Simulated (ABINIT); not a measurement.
# Beyond one shot: YOF (P4/nmm)

Aim: iterate the self-energy on YOF (P4/nmm) and follow the gap from cycle to cycle.

Program: ABINIT 10.8.3. Level of theory: LDA and many-body steps on it, plane waves. Results are calculated unless marked as measured.

## (1) Set-up

Symmetry: P4/nmm, No. 129, tetragonal system. The conventional cell has a = 3.832 Å, b = 3.832 Å, c = 5.447 Å, α = 90.00°, β = 90.00°, γ = 90.00°. Y has 4 O at 2.24 Å and 4 F at 2.48 Å nearest. Nearest to O lie 4 Y at 2.24 Å. F has 4 Y at 2.48 Å nearest. Farther neighbours and most contacts between anions are not listed.

Structure file:

```cif
data_structure
_symmetry_space_group_name_H-M 'P 1'
_symmetry_Int_Tables_number 1
_cell_length_a 3.8323
_cell_length_b 3.8323
_cell_length_c 5.4467
_cell_angle_alpha 90.000
_cell_angle_beta 90.000
_cell_angle_gamma 90.000
_cell_volume 79.99
loop_
_atom_site_label
_atom_site_type_symbol
_atom_site_fract_x
_atom_site_fract_y
_atom_site_fract_z
_atom_site_occupancy
Y1 Y 0.50000 0.00000 0.71148 1
Y2 Y 0.00000 0.50000 0.28852 1
O3 O 0.00000 0.00000 0.50000 1
O4 O 0.50000 0.50000 0.50000 1
F5 F 0.50000 0.50000 0.00000 1
F6 F 0.00000 0.00000 0.00000 1
```

The cell and positions are those that the Materials Project relaxed with its own functionals (PBE, PBE+U or r2SCAN), kept fixed.

## (2) Empty states on the mesh, 4×4×2 mesh, 106 bands

This step: ABINIT 10.8.3; DFT, LDA, plane waves, norm-conserving pseudopotentials.

The sums over transitions need many empty states on a uniform mesh; this step solves for them.

run.abi reads:

```
acell 3*1.0 Angstrom
rprim 
  3.832268950000 0.000000000000 0.000000000000
  0.000000000000 3.832268950000 0.000000000000
  0.000000000000 0.000000000000 5.446658780000
ntypat 3
znucl 39 8 9
natom 6
typat 1 1 2 2 3 3
xred 
  0.500000000000 0.000000000000 0.711475520000
  0.000000000000 0.500000000000 0.288524480000
  0.000000000000 0.000000000000 0.500000000000
  0.500000000000 0.500000000000 0.500000000000
  0.500000000000 0.500000000000 0.000000000000
  0.000000000000 0.000000000000 0.000000000000
pp_dirpath "pseudos"
pseudos "Y.upf, O.upf, F.upf"
ecut 36
ngkpt 4 4 2
nshiftk 1
shiftk 0 0 0
kptopt 1
chksymbreak 0
iscf -2
irdden 1
istwfk *1
nband 106
nbdbuf 8
tolwfr 1e-09
nstep 60
prtvol 0
indata_prefix "in"
outdata_prefix "out"
tmpdata_prefix "tmp"
```

The run is started by

```
$ OMP_NUM_THREADS=1 mpirun -n 4 abinit run.abi > log
```

Numbers of over 12 decimals in the logs are rounded to 6 here.

What it wrote:

```text
.Version 10.8.3 of ABINIT. v10.8.2 released Aug 2026.

 Symmetries : space group P4/n m m (#129); Bravais tP (primitive tetrag.)
[... echo of the input left out ...]
== DATASET  1 ==================================================================
-   mpi_nproc: 4, omp_nthreads: 1 (-1 if OMP is not activated)

--- !DatasetInfo
iteration_state: {dtset: 1, }
dimensions: {natom: 6, nkpt: 12, mband: 106, nsppol: 1, nspinor: 1, nspden: 1, mpw: 5612, }
cutoff_energies: {ecut:  36.0, pawecutdg:  -1.0, }
[...]
1.79424    1.82936    1.83896    1.83896    1.88543    1.90345    1.90345    1.91399
   1.91399    1.92110    1.92468    1.94083    1.95584    1.95584    1.95860    1.95860
   1.98251    2.01609
 prteigrs : prtvol=0 or 1, do not print more k-points.

== END DATASET(S) ==============================================================
================================================================================

 -outvars: echo values of variables after computation  --------
            nband         106
             nkpt          12
          spgroup         129
 [... the other variables as echoed above ...]

 Calculation completed.
```

Wall time 44 s (4 MPI ranks of Arm Neoverse V2, shared host); peak memory 0.4 GiB.

Numbers from this step:

* gap: 4.823 eV
* k of the valence top: 0.25, 0.25, 0.5
* k of the conduction bottom: 0, 0, 0
* least direct gap: 5.073 eV
* k points computed: 12
* lowest point of the top converged band, above the valence top: 47.07 eV

On this mesh the gap is 4.823 eV.

The density comes from a self-consistent run that is not shown.

## (3) Screening, 4×4×2 mesh, 98 bands, screening to 130.6 eV

The RPA dielectric matrix is built and inverted for each q.

This step: RPA screening on LDA, plane waves, norm-conserving pseudopotentials.

Changes to run.abi since step 2:

```diff
@@ -24,10 +24,11 @@
 chksymbreak 0
-iscf -2
-irdden 1
 istwfk *1
-nband 106
-nbdbuf 8
-tolwfr 1e-09
-nstep 60
-prtvol 0
+occopt 1
+irdwfk 1
+optdriver 3
+nband 98
+ecuteps 4.8
+inclvkb 2
+awtr 1
+symchi 1
 indata_prefix "in"
```

What it wrote:

```text
.Version 10.8.3 of ABINIT. v10.8.2 released Aug 2026.

 Symmetries : space group P4/n m m (#129); Bravais tP (primitive tetrag.)
[... echo of the input left out ...]
== DATASET  1 ==================================================================
-   mpi_nproc: 4, omp_nthreads: 1 (-1 if OMP is not activated)

--- !DatasetInfo
iteration_state: {dtset: 1, }
dimensions: {natom: 6, nkpt: 12, mband: 98, nsppol: 1, nspinor: 1, nspden: 1, mpw: 5612, }
cutoff_energies: {ecut:  36.0, pawecutdg:  -1.0, }
electrons: {nelect:   4.80000000E+01, charge:   0.00000000E+00, occopt:   1.00000000E+00, tsmear:   1.00000000E-02, }

 SCREENING: Calculation of the susceptibility and dielectric matrices

 Based on a program developped by R.W. Godby, V. Olevano, G. Onida, and L. Reining.
 Incorporated in ABINIT by V. Olevano, G.-M. Rignanese, and M. Torrent.
.Using double precision arithmetic ; gwpc =  8

[... cell and pseudopotentials left out ...]
--------------------------------------------------------------------------------

 ==== K-mesh for the wavefunctions ====
 Number of points in the irreducible wedge :    12
[... list of points left out ...]
 Together with 16 symmetry operations and time-reversal symmetry
 yields    32 points in the full Brillouin Zone.

 ==== Q-mesh for the screening function ====
 Number of points in the irreducible wedge :    12
[... list of points left out ...]
 Together with 16 symmetry operations and time-reversal symmetry
 yields    32 points in the full Brillouin Zone.

 setmesh: FFT mesh size selected  =    30x   30x   40
          total number of points  =        36000

 vcoul_init : cutoff-mode = AUXILIARY_FUNCTION
 q-points for optical limit:   1
     1)      0.000010    0.000020    0.000030

- screening: taking advantage of time-reversal symmetry
- Maximum band index for partially occupied states nbvw = 24
- Remaining bands to be divided among processors   nbcw = 74
- Number of bands treated by each node ~18

 Number of electrons calculated from density =   48.0000; Expected =   48.0000
 average of density, n =  0.088921
 r_s =    1.3899
 omega_plasma =   28.7645 [eV]

 calculating chi0 at frequencies [eV] :
  1    0.000000E+00    0.000000E+00
  2    0.000000E+00    2.876450E+01

--------------------------------------------------------------------------------
  q-point number  1        q = ( 0.000000, 0.000000, 0.000000) [r.l.u.]
--------------------------------------------------------------------------------
[... chi0 elements left out ...]
 For q-point:  0.000010 0.000020 0.000030
  dielectric constant =   3.2729
  dielectric constant without local fields =   3.6177

  Average fulfillment of the sum rule on Im[epsilon] for q-point    1 :     52.61  [%]
[... wings left out ...]
  q-point number  2        q = ( 0.250000, 0.000000, 0.000000) [r.l.u.]
--------------------------------------------------------------------------------
[... chi0 elements left out ...]
  Average fulfillment of the sum rule on Im[epsilon] for q-point    2 :     64.71  [%]

 [... 10 further q-points ...]
```

Elapsed: 76 s, on 4 MPI ranks; peak memory 1.7 GiB; 5 min of CPU time.

Numbers from this step:

```yaml
eps_infinity_with_local_fields_on_this_mesh_along_the_program_s_q_direction: 3.273
the_same_without_local_fields: 3.618
plasma_frequency: 28.76 eV
plane_waves_in_the_screening_matrix: 263
```

Local fields lower ε∞ by 10 %. On a Γ-centred mesh this coarse the value itself is usually too large, while a short band sum pulls it down.

## (4) G0W0

The self-energy is evaluated for the states that the input lists, and the levels follow from it, in one-shot runs by the linearised quasiparticle equation.

This step: G0W0 on LDA, plane waves, norm-conserving pseudopotentials.

Changes to run.abi since step 3:

```diff
@@ -27,8 +27,17 @@
 irdwfk 1
-optdriver 3
+optdriver 4
 nband 98
+gwcalctyp 0
+ecutsigx 36
+symsigma 1
+nkptgw 2
+kptgw 
+  0.2500000000 0.2500000000 0.5000000000
+  0.0000000000 0.0000000000 0.0000000000
+bdgw 
+  23 26
+  23 26
 ecuteps 4.8
-inclvkb 2
-awtr 1
-symchi 1
+irdscr 1
+ppmodel 1
 indata_prefix "in"
```

What it wrote:

```text
.Version 10.8.3 of ABINIT. v10.8.2 released Aug 2026.

 Symmetries : space group P4/n m m (#129); Bravais tP (primitive tetrag.)
[... echo of the input left out ...]
== DATASET  1 ==================================================================
-   mpi_nproc: 4, omp_nthreads: 1 (-1 if OMP is not activated)

--- !DatasetInfo
iteration_state: {dtset: 1, }
dimensions: {natom: 6, nkpt: 12, mband: 98, nsppol: 1, nspinor: 1, nspden: 1, mpw: 5612, }
cutoff_energies: {ecut:  36.0, pawecutdg:  -1.0, }
electrons: {nelect:   4.80000000E+01, charge:   0.00000000E+00, occopt:   1.00000000E+00, tsmear:   1.00000000E-02, }

 SIGMA: Calculation of the GW corrections

 Based on a program developped by R.W. Godby, V. Olevano, G. Onida, and L. Reining.
 Incorporated in ABINIT by V. Olevano, G.-M. Rignanese, and M. Torrent.
.Using double precision arithmetic ; gwpc =  8

[... cell and pseudopotentials left out ...]
--------------------------------------------------------------------------------

 ==== K-mesh for the wavefunctions ====
 Number of points in the irreducible wedge :    12
[... list of points left out ...]
 Together with 16 symmetry operations and time-reversal symmetry
 yields    32 points in the full Brillouin Zone.

 ==== Q-mesh for screening function ====
 Number of points in the irreducible wedge :    12
[... list of points left out ...]
 Together with 16 symmetry operations and time-reversal symmetry
 yields    32 points in the full Brillouin Zone.

 vcoul_init : cutoff-mode = AUXILIARY_FUNCTION
 q-points for optical limit:   1
     1)      0.000010    0.000020    0.000030
 setmesh: FFT mesh size selected  =    40x   40x   60
          total number of points  =        96000

 Number of electrons calculated from density =   48.0000; Expected =   48.0000
 average of density, n =  0.088921
 r_s =    1.3899
 omega_plasma =   28.7645 [eV]

 === KS Band Gaps ===
  >>>> For spin  1
   Minimum direct gap =   5.0731 [eV], located at k-point      :   0.0000  0.0000  0.0000
   Fundamental gap    =   4.8227 [eV], Top of valence bands at :   0.2500  0.2500  0.5000
                                       Bottom of conduction at :   0.0000  0.0000  0.0000
 SIGMA fundamental parameters:
 PLASMON POLE MODEL  1
 number of plane-waves for SigmaX                 5511
 number of plane-waves for SigmaC and W            263
 number of plane-waves for wavefunctions          5511
 number of bands                                    98
 number of independent spin polarizations            1
 number of spinorial components                      1
 number of k-points in IBZ                          12
 number of q-points in IBZ                          12
 number of symmetry operations                      16
 number of k-points in BZ                           32
 number of q-points in BZ                           32
 number of frequencies for dSigma/dE                 9
 frequency step for dSigma/dE [eV]                0.25
 number of omega for Sigma on real axis              0
 max omega for Sigma on real axis  [eV]           0.00
 zcut for avoiding poles [eV]                     0.10

 EPSILON^-1 parameters (SCR file):
 dimension of the eps^-1 matrix on file            263
 dimension of the eps^-1 matrix used               263
 number of plane-waves for wavefunctions          5511
 number of bands                                    98
 number of q-points in IBZ                          12
 number of frequencies                               2
 number of real frequencies                          1
 number of imag frequencies                          1

 matrix elements of self-energy operator (all in [eV])

 Perturbative Calculation

--- !SelfEnergy_ee
iteration_state: {dtset: 1, }
kpoint     : [   0.250,    0.250,    0.500, ]
spin       : 1
KS_gap     :    5.391
QP_gap     :    7.707
Delta_QP_KS:    2.316
data: !SigmaeeData |
     Band     E0 <VxcDFT>   SigX SigC(E0)      Z dSigC/dE  Sig(E)    E-E0       E
       23   3.641 -18.933 -24.535   4.740   0.798  -0.254 -19.621  -0.688   2.953
       24   5.082 -19.753 -24.953   4.611   0.799  -0.252 -20.223  -0.470   4.612
       25  10.473 -12.622  -6.982  -3.484   0.856  -0.168 -10.775   1.846  12.319
       26  11.124 -13.739  -7.725  -3.590   0.849  -0.178 -11.680   2.058  13.183

--- !SelfEnergy_ee
iteration_state: {dtset: 1, }
kpoint     : [   0.000,    0.000,    0.000, ]
spin       : 1
KS_gap     :    5.073
QP_gap     :    6.910
Delta_QP_KS:    1.837
data: !SigmaeeData |
     Band     E0 <VxcDFT>   SigX SigC(E0)      Z dSigC/dE  Sig(E)    E-E0       E
       23   4.831 -19.284 -24.430   4.534   0.800  -0.251 -19.773  -0.489   4.342
       24   4.831 -19.284 -24.430   4.534   0.800  -0.251 -19.773  -0.489   4.342
       25   9.904 -10.716  -5.706  -3.454   0.866  -0.155  -9.369   1.348  11.252
       26  10.613 -13.462  -7.976  -3.272   0.848  -0.179 -11.585   1.877  12.490

== END DATASET(S) ==============================================================
================================================================================

 -outvars: echo values of variables after computation  --------
           etotal      0.0000000000E+00
            nband          98
             nkpt          12
          spgroup         129
 [... the other variables as echoed above ...]

 Calculation completed.
```

Wall time 13 s (4 MPI ranks); peak memory 1.3 GiB; 50 s of CPU time.

Numbers from this step:

| Property | Result |
| --- | --- |
| G0W0 gap on the points computed | 6.640 eV |
| starting gap on the mesh | 4.823 eV |
| k of the valence top | 0.25, 0.25, 0.5 |
| k of the conduction bottom | 0, 0, 0 |
| Z at the valence top | 0.799 |
| Z at the conduction bottom | 0.866 |
| least direct G0W0 gap on the computed points | 6.910 eV |

The gap on the mesh goes from 4.82 eV to 6.64 eV, a correction of +1.82 eV.

## (5) evGW0, cycle 1

This step: evGW0 on LDA, plane waves, norm-conserving pseudopotentials.

Changes to run.abi since step 4:

```diff
@@ -29,12 +29,32 @@
 nband 98
-gwcalctyp 0
+gwcalctyp 10
 ecutsigx 36
 symsigma 1
-nkptgw 2
+nkptgw 12
 kptgw 
+  0.0000000000 0.0000000000 0.0000000000
+  0.2500000000 0.0000000000 0.0000000000
+  0.5000000000 0.0000000000 0.0000000000
+  0.2500000000 0.2500000000 0.0000000000
+  0.5000000000 0.2500000000 0.0000000000
+  0.5000000000 0.5000000000 0.0000000000
+  0.0000000000 0.0000000000 0.5000000000
+  0.2500000000 0.0000000000 0.5000000000
+  0.5000000000 0.0000000000 0.5000000000
   0.2500000000 0.2500000000 0.5000000000
-  0.0000000000 0.0000000000 0.0000000000
+  0.5000000000 0.2500000000 0.5000000000
+  0.5000000000 0.5000000000 0.5000000000
 bdgw 
-  23 26
-  23 26
+  13 30
+  13 30
+  13 30
+  13 30
+  13 30
+  13 30
+  13 30
+  13 30
+  13 30
+  13 30
+  13 30
+  13 30
 ecuteps 4.8
```

What it wrote:

```text
.Version 10.8.3 of ABINIT. v10.8.2 released Aug 2026.

 Symmetries : space group P4/n m m (#129); Bravais tP (primitive tetrag.)
[... echo of the input left out ...]
== DATASET  1 ==================================================================
-   mpi_nproc: 4, omp_nthreads: 1 (-1 if OMP is not activated)

--- !DatasetInfo
iteration_state: {dtset: 1, }
dimensions: {natom: 6, nkpt: 12, mband: 98, nsppol: 1, nspinor: 1, nspden: 1, mpw: 5612, }
cutoff_energies: {ecut:  36.0, pawecutdg:  -1.0, }
electrons: {nelect:   4.80000000E+01, charge:   0.00000000E+00, occopt:   1.00000000E+00, tsmear:   1.00000000E-02, }

 SIGMA: Calculation of the GW corrections

 Based on a program developped by R.W. Godby, V. Olevano, G. Onida, and L. Reining.
 Incorporated in ABINIT by V. Olevano, G.-M. Rignanese, and M. Torrent.
.Using double precision arithmetic ; gwpc =  8

[... cell and pseudopotentials left out ...]
--------------------------------------------------------------------------------

 ==== K-mesh for the wavefunctions ====
 Number of points in the irreducible wedge :    12
[... list of points left out ...]
 Together with 16 symmetry operations and time-reversal symmetry
 yields    32 points in the full Brillouin Zone.

 ==== Q-mesh for screening function ====
 Number of points in the irreducible wedge :    12
[... list of points left out ...]
 Together with 16 symmetry operations and time-reversal symmetry
 yields    32 points in the full Brillouin Zone.

 vcoul_init : cutoff-mode = AUXILIARY_FUNCTION
 q-points for optical limit:   1
     1)      0.000010    0.000020    0.000030
 setmesh: FFT mesh size selected  =    40x   40x   60
          total number of points  =        96000

 Number of electrons calculated from density =   48.0000; Expected =   48.0000
[...]
spin       : 1
KS_gap     :    6.029
QP_gap     :    8.489
Delta_QP_KS:    2.460
data: !SigmaeeData |
     Band     E_DFT   <VxcDFT>   E(N-1)  <Hhartree>   SigX  SigC[E(N-1)]    Z     dSigC/dE  Sig[E(N)]  DeltaE  E(N)_pert E(N)_diago
[...]
--- !SelfEnergy_ee
iteration_state: {dtset: 1, }
kpoint     : [   0.500,    0.500,    0.500, ]
spin       : 1
KS_gap     :    5.799
QP_gap     :    8.162
Delta_QP_KS:    2.363
data: !SigmaeeData |
     Band     E_DFT   <VxcDFT>   E(N-1)  <Hhartree>   SigX  SigC[E(N-1)]    Z     dSigC/dE  Sig[E(N)]  DeltaE  E(N)_pert E(N)_diago
[...]
29    11.975   -14.075    11.975    26.050    -7.410    -3.989     0.849    -0.179   -11.805     2.270    14.245    14.650
       30    11.975   -14.075    11.975    26.050    -7.410    -3.989     0.849    -0.179   -11.805     2.270    14.245    14.650

 New Fermi energy :        2.931515E-01 Ha ,    7.977059E+00 eV

 === QP Band Gaps ===
  >>>> For spin  1
   Minimum direct gap =   7.2411 [eV], located at k-point      :   0.0000  0.0000  0.0000
   Fundamental gap    =   6.9676 [eV], Top of valence bands at :   0.2500  0.2500  0.5000
                                       Bottom of conduction at :   0.0000  0.0000  0.0000

 writing QP data on file : out_QPS

 Convergence of QP corrections
 >>>>> For spin  1 <<<<<
.  kptgw no:  1; Maximum DeltaE = (  -1.490  -0.000) for band index: 17
.  kptgw no:  2; Maximum DeltaE = (  -1.534  -0.000) for band index: 17
.  kptgw no:  3; Maximum DeltaE = (  -1.587   0.000) for band index: 16
[...]
.  kptgw no: 11; Maximum DeltaE = (  -1.432  -0.000) for band index: 18
.  kptgw no: 12; Maximum DeltaE = (  -0.849   0.000) for band index: 18

== END DATASET(S) ==============================================================
================================================================================

 -outvars: echo values of variables after computation  --------
           etotal      0.0000000000E+00
            nband          98
             nkpt          12
          spgroup         129
 [... the other variables as echoed above ...]

 Calculation completed.
```

The job ended after 5 min (4 MPI ranks; peak memory 2.3 GiB).

This step gave:

| Item | Value |
| --- | --- |
| quasiparticle gap on the mesh | 6.968 eV |
| gap of the density functional on the mesh | 4.823 eV |
| k of the valence top | 0.25, 0.25, 0.5 |
| k of the conduction bottom | 0, 0, 0 |
| Z at the valence top | 0.799 |
| Z at the conduction bottom | 0.866 |
| least direct quasiparticle gap on the computed points | 7.241 eV |

Against G0W0 in ABINIT (4×4×2 mesh, 98 bands, screening to 130.6 eV, Godby-Needs plasmon pole), the gap moves by +0.328 eV. This first cycle still uses the starting levels; it takes the full correction, at all points of the mesh, and its linearised value is 6.640 eV.

## (6) evGW0, cycle 2

The corrected levels of the last cycle go back in.

Changes to run.abi since step 5:

```diff
@@ -62,2 +62,3 @@
 ppmodel 1
+irdqps 1
 indata_prefix "in"
```

What it wrote:

```text
.Version 10.8.3 of ABINIT. v10.8.2 released Aug 2026.

 Symmetries : space group P4/n m m (#129); Bravais tP (primitive tetrag.)
[... echo of the input left out ...]
== DATASET  1 ==================================================================
-   mpi_nproc: 4, omp_nthreads: 1 (-1 if OMP is not activated)

--- !DatasetInfo
iteration_state: {dtset: 1, }
dimensions: {natom: 6, nkpt: 12, mband: 98, nsppol: 1, nspinor: 1, nspden: 1, mpw: 5612, }
cutoff_energies: {ecut:  36.0, pawecutdg:  -1.0, }
[...]
.  kptgw no:  3; Maximum DeltaE = (   0.065   0.000) for band index: 17
[...]
.  kptgw no: 11; Maximum DeltaE = (   0.051   0.000) for band index: 17
.  kptgw no: 12; Maximum DeltaE = (   0.069   0.002) for band index: 15

== END DATASET(S) ==============================================================
================================================================================

 -outvars: echo values of variables after computation  --------
           etotal      0.0000000000E+00
            nband          98
             nkpt          12
          spgroup         129
 [... the other variables as echoed above ...]

 Calculation completed.
```

Elapsed: 5 min, on 4 MPI ranks; peak memory 2.3 GiB; 20 min of CPU time.

Numbers from this step:

```yaml
quasiparticle_gap_on_the_mesh: 6.886 eV
gap_of_the_density_functional_on_the_mesh: 4.823 eV
k_of_the_valence_top: 0.25, 0.25, 0.5
k_of_the_conduction_bottom: 0, 0, 0
least_direct_quasiparticle_gap_on_the_computed_points: 7.154 eV
```

Against the cycle before, the gap moves by −0.082 eV.

[end of part 1 of 3]

[Paths, hosts, dates, memory and timing lines, banners, echoed tables and standing remarks are left out of the program output.]

[Logs are printed without paths, hosts, clocks, repeated set-up lines and the standing remarks that a program may print on its own settings, such as how far it seeks lower states.]

[Runs of the session that timed out or met a known fault of the program may be left out.]

[Hosts, paths, dates, database ids (printed as entryN), source tags and the programs' standing remarks are cut or masked in the printed files.]

[G0W0 gaps are taken among the corrected bands and points alone; a level outside them can change the order at an edge.]

[Where the unnamed code stands beside ABINIT at settings called matched, ABINIT's density can come from a denser mesh and the files from another edition; pairs whose starting gaps differed by over 0.03 eV were left out, so agreement reads better than it is.]
